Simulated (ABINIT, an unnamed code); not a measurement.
# AlCl3 (C2/m): one GW calculation in two programs, part 3 of 3

Wanted: a cross-check of GW on AlCl3 (C2/m) between programs and kinds of potentials.

ABINIT 10.8.3 and the unnamed code; PBEsol and many-body steps on it, plane waves. Known limits of the many-body steps: not at the basis limit; coarse k mesh.

So far. Step 6 (ABINIT, norm-conserving, contour deformation): Against G0W0 in ABINIT (2×2×2 mesh, 239 bands, screening to 141.5 eV, Godby-Needs plasmon pole), the gap moves by −0.004 eV. Step 7 (unnamed code, norm-conserving, Godby-Needs plasmon pole): Against G0W0 in ABINIT (2×2×2 mesh, 239 bands, screening to 141.5 eV, Godby-Needs plasmon pole), the gap moves by +0.053 eV.

### 8. The unnamed code, PAW, contour deformation

This step: G0W0 on PBEsol, plane waves, PAW.

input.yaml

```yaml
crystal:
  lattice:
    - [2.957, -5.117, 0.0]
    - [2.957, 5.117, 0.0]
    - [-1.9253310823, 0.0, 5.8387502279]
  atoms:
    - { symbol: Al, position: [0.8338, 0.1662, 0.0] }
    - { symbol: Al, position: [0.1662, 0.8338, 0.0] }
    - { symbol: Cl, position: [0.06951, 0.42689, 0.7752] }
    - { symbol: Cl, position: [0.57311, 0.93049, 0.2248] }
    - { symbol: Cl, position: [0.93049, 0.57311, 0.2248] }
    - { symbol: Cl, position: [0.42689, 0.06951, 0.7752] }
    - { symbol: Cl, position: [0.2147, 0.2147, 0.2263] }
    - { symbol: Cl, position: [0.7853, 0.7853, 0.7737] }
kpoints:
  mp_grid: { grid: [2, 2, 2] }
hamiltonian:
  xc: pbesol
scf:
  occupations: { method: fixed }
gw:
  n_empty_bands: 215
  ecut_chi: 141.5
  qp_bands: [v2, c2]
  qp_kpoints: [[0.5, 0.5, 0.0], [0.5, 0.0, 0.5], [0.0, 0.0, 0.0]]
  screening: { model: contour_deformation }
```

Started as:

```sh
$ dft run input.yaml --threads 4 --pin off --max-ram 14745MiB --backend cpu --events-out ev --progress --plain --runs-dir out
```

Numbers of over 12 decimals in the logs are rounded to 6 here.

The program printed:

```text
[...]
Crystal: 8 atoms, lattice volume = 176.692 Å³
Basis set: ecut = 420 eV, 3431 PW (Γ)
Bands: 32, of which v1, the nominal top of the filled ones, is band 24 counted from 1 (23 counted from 0)
Symmetry: 4 space group operations
[...]
k-points: 6 of 8
[...]
SCF iter   1: F=—  HF=-7426.213125 eV  |F-HF|=—  |Δ(HF+E_count)|=         —  Δρ=3.98e-3  dr2=3.73e-2  ethr=1.77e-3  ⟨swp⟩=5.7  Hψ=826  notcnv=0  defer=34
[...]
SCF iter   6: F=-7426.203167 eV  HF=-7426.203167 eV  |F-HF|=1.42e-8  |Δ(HF+E_count)|=   3.51e-7  Δρ=4.13e-6  dr2=5.30e-8  ethr=2.08e-10  ⟨swp⟩=13.8  Hψ=1139  notcnv=0
SCF 1 converged in 6 iterations: F = -7426.203167 eV  dr2 = 5.30e-8
[...]
NSCF: frozen V_eff on 6 k-points
G₀W₀ screening: q 1/6
[... further progress lines ...]
[...]
SCF converged after 6 iterations
Free energy (F): -7426.203167 eV
[...]
Internal energy: -7426.203167 eV  (E = F + TS)
E sigma→0 (E₀):  -7426.203167 eV
Fermi energy:    2.147392 eV
[...]
--- Band table (eV; the first three rows and the last of 6) ---
  k-point 0: bands = [... 20 lower, 1.8094, 1.9221, 1.9289, 1.9613, 7.5093, 7.6382, 9.1285, 10.0758, ... 4 higher]
  k-point 1: bands = [... 20 lower, 1.7848, 1.8354, 1.8688, 1.8704, 7.6585, 8.2993, 9.2120, 10.0202, ... 4 higher]
  k-point 2: bands = [... 20 lower, 1.4008, 1.4413, 1.7736, 1.9966, 7.7640, 8.2362, 9.9966, 10.0289, ... 4 higher]
  k-point 5: bands = [... 20 lower, 1.4576, 1.5163, 1.6760, 1.8442, 7.6876, 8.1811, 9.7846, 9.9997, ... 4 higher]
--- G₀W₀: contour deformation, 5 samples at zero and on the imaginary axis and 0 off it, 8 q-points, 215 empty bands' worth ---
[...]
0    23      1.9289   -21.6159     2.8898   -17.4421  0.7947     0.6289     0.6450  root
     0    24      1.9613   -21.5790     2.9475   -17.3297  0.7936     0.6425     0.6595  root
     0    25      7.5093    -8.7561    -3.7245   -13.7347  0.8298     8.7752     8.7633  root
     0    26      7.6382    -8.7112    -3.6423   -13.8620  0.8233     9.1649     9.1467  root
     3    23      1.7894   -21.3062     3.0890   -16.8362  0.7910     0.3879     0.4084  root
     3    24      1.9597   -21.5389     2.9997   -17.2076  0.7927     0.6100     0.6281  root
     3    25      7.2968    -8.3253    -3.5228   -13.2432  0.8278     8.7064     8.6918  root
     3    26      8.1857    -9.5361    -3.8153   -14.9311  0.8187     9.7865     9.7654  root
     4    23      1.7906   -21.4288     3.0203   -17.0561  0.7921     0.4192     0.4383  root
     4    24      2.1474   -21.7192     2.9878   -17.4228  0.7930     0.8217     0.8389  root
     4    25      7.3751    -8.3892    -3.5292   -13.3179  0.8273     8.7894     8.7746  root
     4    26      8.2435    -9.5919    -3.8203   -14.9941  0.8185     9.8466     9.8254  root
```

Wall time 22 s (4 threads of Arm Neoverse V1, shared host); peak memory 0.91 GiB; 85 s of CPU time.

This step gave:

* G0W0 gap on the points computed: 7.853 eV
* starting gap on the mesh: 5.149 eV
* Z at the valence top: 0.7930
* Z at the conduction bottom: 0.8278
* k of the valence top: -0.5, -0.5, 0
* k of the conduction bottom: 0, -0.5, -0.5
* gap by the linearised equation: 7.885 eV

Against G0W0 in ABINIT (2×2×2 mesh, 239 bands, screening to 141.5 eV, contour deformation), the gap moves by +0.015 eV.

### 9. The unnamed code, norm-conserving, contour deformation

This step: G0W0 on PBEsol, plane waves, norm-conserving pseudopotentials.

Edit input.yaml of step 8 so:

```diff
@@ -18,2 +18,3 @@
   xc: pbesol
+  pseudopotentials: { kind: nc, accuracy: standard }
 scf:
@@ -26 +27,4 @@
   screening: { model: contour_deformation }
+  pair_densities: pseudo
+basis:
+  ecutwfc: 680.28
```

The program printed:

```text
[...]
Crystal: 8 atoms, lattice volume = 176.692 Å³
Basis set: ecut = 680.28 eV, 7133 PW (Γ)
Bands: 32, of which v1, the nominal top of the filled ones, is band 24 counted from 1 (23 counted from 0)
Symmetry: 4 space group operations
[...]
k-points: 6 of 8
[...]
3    25      7.3080    -6.0733    -3.5215   -10.7197  0.8263     8.4421     8.4329  root
     3    26      8.1969    -6.7188    -3.8165   -11.7769  0.8168     9.4512     9.4385  root
     4    23      1.8008   -19.1541     3.0126   -14.5036  0.7902     0.1344     0.1631  root
     4    24      2.1587   -19.3511     2.9762   -14.7667  0.7911     0.5240     0.5506  root
     4    25      7.3860    -6.1330    -3.5278   -10.7876  0.8258     8.5221     8.5128  root
     4    26      8.2546    -6.7746    -3.8226   -11.8412  0.8166     9.5113     9.4986  root
[key lines of the parts left out:]
SCF converged after 8 iterations
Free energy (F): -2809.363770 eV
Fermi energy:    2.158728 eV
```

Run time: 30 s. Hardware: 4 threads; peak memory 1.4 GiB; 1.9 min of CPU time.

This step gave:

- G0W0 gap on the points computed: 7.882 eV
- starting gap on the mesh: 5.149 eV
- k of the valence top: -0.5, -0.5, 0
- k of the conduction bottom: 0, -0.5, -0.5
- gap by the linearised equation: 7.918 eV

Against G0W0 in ABINIT (2×2×2 mesh, 239 bands, screening to 141.5 eV, contour deformation), the gap moves by +0.044 eV.

### 10. The runs together

Times are wall times on the hardware named with each run, good to a factor of about two.

| run | mesh | bands | screening cutoff (eV) | DFT gap (eV) | gap on the mesh (eV) | direct (eV) | ε∞ used | time |
| --- | --- | --- | --- | --- | --- | --- | --- | --- |
| ABINIT, norm-conserving, Godby-Needs plasmon pole | 2×2×2 | 239 | 141.5 | 5.152 | 7.842 | 7.922 | 2.91 | - |
| ABINIT, norm-conserving, contour deformation | 2×2×2 | 239 | 141.5 | 5.152 | 7.838 | 7.917 | 2.91 | - |
| unnamed code, norm-conserving, Godby-Needs plasmon pole | 2×2×2 | 239 | 141.5 | 5.149 | 7.895 | - | 3.03 | 41 s |
| unnamed code, PAW, contour deformation | 2×2×2 | 239 | 141.5 | 5.149 | 7.853 | - | 3.04 | 22 s |
| unnamed code, norm-conserving, contour deformation | 2×2×2 | 239 | 141.5 | 5.149 | 7.882 | - | 3.03 | 30 s |

### 11. Outcome

* ABINIT, norm-conserving, Godby-Needs plasmon pole: 7.842 eV
* ABINIT, norm-conserving, contour deformation: 7.838 eV
* the unnamed code, norm-conserving, Godby-Needs plasmon pole: 7.895 eV
* the unnamed code, PAW, contour deformation: 7.853 eV
* the unnamed code, norm-conserving, contour deformation: 7.882 eV
* known limits: not at the basis limit; coarse k mesh

In words: unnamed code, norm-conserving, Godby-Needs plasmon pole lies +0.053 eV from ABINIT, norm-conserving, Godby-Needs plasmon pole; the starts differ by −0.002 eV and the shifts by +0.055 eV. The unnamed code solves the quasiparticle equation for its root while ABINIT linearises it; linearised, the unnamed code gives 7.917 eV, +0.075 eV from ABINIT. The unnamed code, PAW, contour deformation lies +0.015 eV from ABINIT, norm-conserving, contour deformation; the starts differ by −0.002 eV and the shifts by +0.017 eV. The unnamed code solves the quasiparticle equation for its root while ABINIT linearises it; linearised, the unnamed code gives 7.885 eV, +0.047 eV from ABINIT. The unnamed code, norm-conserving, contour deformation lies +0.044 eV from ABINIT, norm-conserving, contour deformation; the starts differ by −0.002 eV and the shifts by +0.047 eV. The unnamed code solves the quasiparticle equation for its root while ABINIT linearises it; linearised, the unnamed code gives 7.918 eV, +0.080 eV from ABINIT. Rows with PAW differ in potentials and in the treatment of core-valence exchange; only pairs with norm-conserving files and the same frequency model test the programs themselves. The unnamed code builds its density on the GW mesh itself and its time holds the whole chain; ABINIT read a density from a denser mesh. Bands and cutoff are finite, so the gap is not at the basis limit. The miss can reach some tenths of an eV and take either sign; the mesh is an error of its own. In the G0W0 runs levels were corrected at 3 k points alone, so a gap called «on the mesh» is the least over those, and an edge elsewhere would be missed. The 2×2×2 mesh is coarse for this cell (its supercell is 12 Å along the shortest edge). The RPA ε∞ on it, from the PBEsol start, is 2.74, 3.17 and 3.18; such meshes misread the long-range screening, most where the gap is narrow.

[Paths, hosts, dates, memory and timing lines, banners, echoed tables and standing remarks are left out of the program output.]

[Logs are printed without paths, hosts, clocks, repeated set-up lines and the standing remarks that a program may print on its own settings, such as how far it seeks lower states.]

[Runs of the session that timed out or met a known fault of the program may be left out.]

[Hosts, paths, dates, database ids (printed as entryN), source tags and the programs' standing remarks are cut or masked in the printed files.]

[G0W0 gaps are taken among the corrected bands and points alone; a level outside them can change the order at an edge.]

[Where the unnamed code stands beside ABINIT at settings called matched, ABINIT's density can come from a denser mesh and the files from another edition; pairs whose starting gaps differed by over 0.03 eV were left out, so agreement reads better than it is.]
